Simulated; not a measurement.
# HfO2 (Fm-3m): in-plane stress against strain, fitted and tested on a withheld row

System: HfO2 (Fm-3m), 2 O and 1 Hf in the cell. From the study “HfO2 (Fm-3m) under biaxial strain in the (111) plane”.

Method: DFT LDA, scalar-relativistic, plane waves, PAW; PAW set soft_1. Settings shared by all rows: cutoff 420 eV. Spin-orbit coupling is left out, which can matter for the heavy elements here. The PAW files were made for PBE; the program adapts parts of them to the functional of the run, but their partial waves stay those of PBE, an approximation that was not tested in this session. Only the zone centre was solved, so an instability at another wavevector cannot show here.

Stress is positive in compression; energies are extrapolated to zero smearing, and E0 is that at rest; the axis is the normal of the plane; the edges not held and the atoms are relaxed in each cell.

Computed values, one withheld:

```csv
strain (%),in-plane stress (GPa)
-4,14.88
-3,10.87
-2,7.04
-1,3.43
0,0.00
1,?
2,-6.28
3,-9.17
4,-11.92
```

What in-plane stress should the row at strain = 1 % hold? Fit a suitable law to the other rows.

**Law.** Hooke's law makes the stress proportional to the strain at first, and higher-order elasticity bends the line, so a cubic is fitted; stress is positive in compression. In symbols, σ = c0 + c1 x + c2 x² + c3 x³, x in %, with in-plane stress in GPa.

**Fit.** Least squares on 8 rows gives c0 = 0.010435, c1 = -3.3249, c2 = 0.092203 and c3 = -0.0015783.

```csv
strain (%),computed,fit,computed − fit
-4,14.88,14.886,-0.006
-3,10.87,10.858,0.012
-2,7.04,7.042,-0.002
-1,3.43,3.429,0.001
0,0.00,0.010,-0.010
2,-6.28,-6.283,0.003
3,-9.17,-9.177,0.007
4,-11.92,-11.915,-0.005
```

The slope at zero strain gives a biaxial modulus of −100 c1 = 332 GPa in the (111) plane.

**Prediction.** At strain = 1 % the law predicts -3.224 GPa. The computed value is -3.23 GPa, within one unit of its last digit of the prediction. The row lies between fitted rows, so this is an interpolation. The miss is of the size of the rounding of the printed values.

Wall times in the study that this comes from, which may hold more runs than are used here (LDA, HfO2, 3 atoms, cutoff 420 eV), all on 8 threads of Arm Neoverse N1, shared host:

| run | k-mesh | runs | wall time |
| --- | --- | --- | --- |
| cell relaxation | 6×6×6 | 1 | 2.2 s |
| cell relaxation | 8×8×8 | 10 | 1.7 to 7.7 s each |
| DFPT phonons | 8×8×8 | 9 | 11 to 28 s each |

[Logs are printed without paths, hosts, clocks, repeated set-up lines and the standing remarks that a program may print on its own settings, such as how far it seeks lower states.]

[Hosts, paths, dates, database ids (printed as entryN), source tags and the programs' standing remarks are cut or masked in the printed files.]
